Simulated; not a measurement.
Consider MnS, space group Fm-3m.

```
Mn S
1.0
     0.00000    2.60450    2.60450
     2.60450    0.00000    2.60450
     5.20900    5.20900    0.00000
Mn S
2 2
Direct
  0.00000 0.00000 0.00000
  0.00000 0.00000 0.50000
  0.50000 0.50000 0.25000
  0.50000 0.50000 0.75000
```

Computed with an electronic-structure code: PBE with U = 4 eV on Mn d; plane-wave spin-polarised DFT, collinear, default PAW files, self-consistent single point. Run with cutoff 420 eV, 10×10×5 k-mesh, Fermi-Dirac occupations, smearing width 0.1 eV, search for lower states off, initial order antiferro q=(0,0,1/2) +-, supercell matrix ([1, 0, 0], [0, 1, 0], [0, 0, 2]), start orbitals matrices of the lowest run so far, starting moments 4.5 -4.5 0 0 μB. Functional: PBE with U = 4 eV on Mn d. The cell is a database entry; whether it is the phase that this substance takes at low temperature was not checked, so the results belong to this structure alone. The program's own search for lower states was off in the run that this rests on.

The database entry behind the starting cell differs from later determinations by our own check (an axis about 0.2 % short against later determinations), so it need not match the best structure at ambient conditions.

**Question.** What does the calculation give for the site moment?

Opposed moments of equal size cancel, so the cell has no net moment. Symmetry leaves 2 kinds of site among the 4 atoms, and equivalent atoms carry values of equal size. Of the site moment by atom, the largest in size is 4.42 μB, on Mn1.

Site moment by atom:

| atom | site moment (μB) |
| --- | --- |
| Mn1 | 4.42 |
| Mn2 | -4.42 |
| S3 | 0.00 |
| S4 | 0.00 |

Measured cost: 15 s on 2 threads of Arm Neoverse V2, shared host (SCF, PBE+U, spin-polarised, MnS, 4 atoms, k-mesh 10×10×5, cutoff 420 eV).

[Logs and program files are shortened in this print: banners, set-up blocks, solver, clock and traceback lines can be left out without a mark of their own.]

[Logs are printed without paths, hosts, clocks, repeated set-up lines and the standing remarks that a program may print on its own settings, such as how far it seeks lower states.]

[Hosts, paths, dates, database ids (printed as entryN), source tags and the programs' standing remarks are cut or masked in the printed files.]

[Where a cell is said to come from a database of computed structures, the database is the Materials Project.]
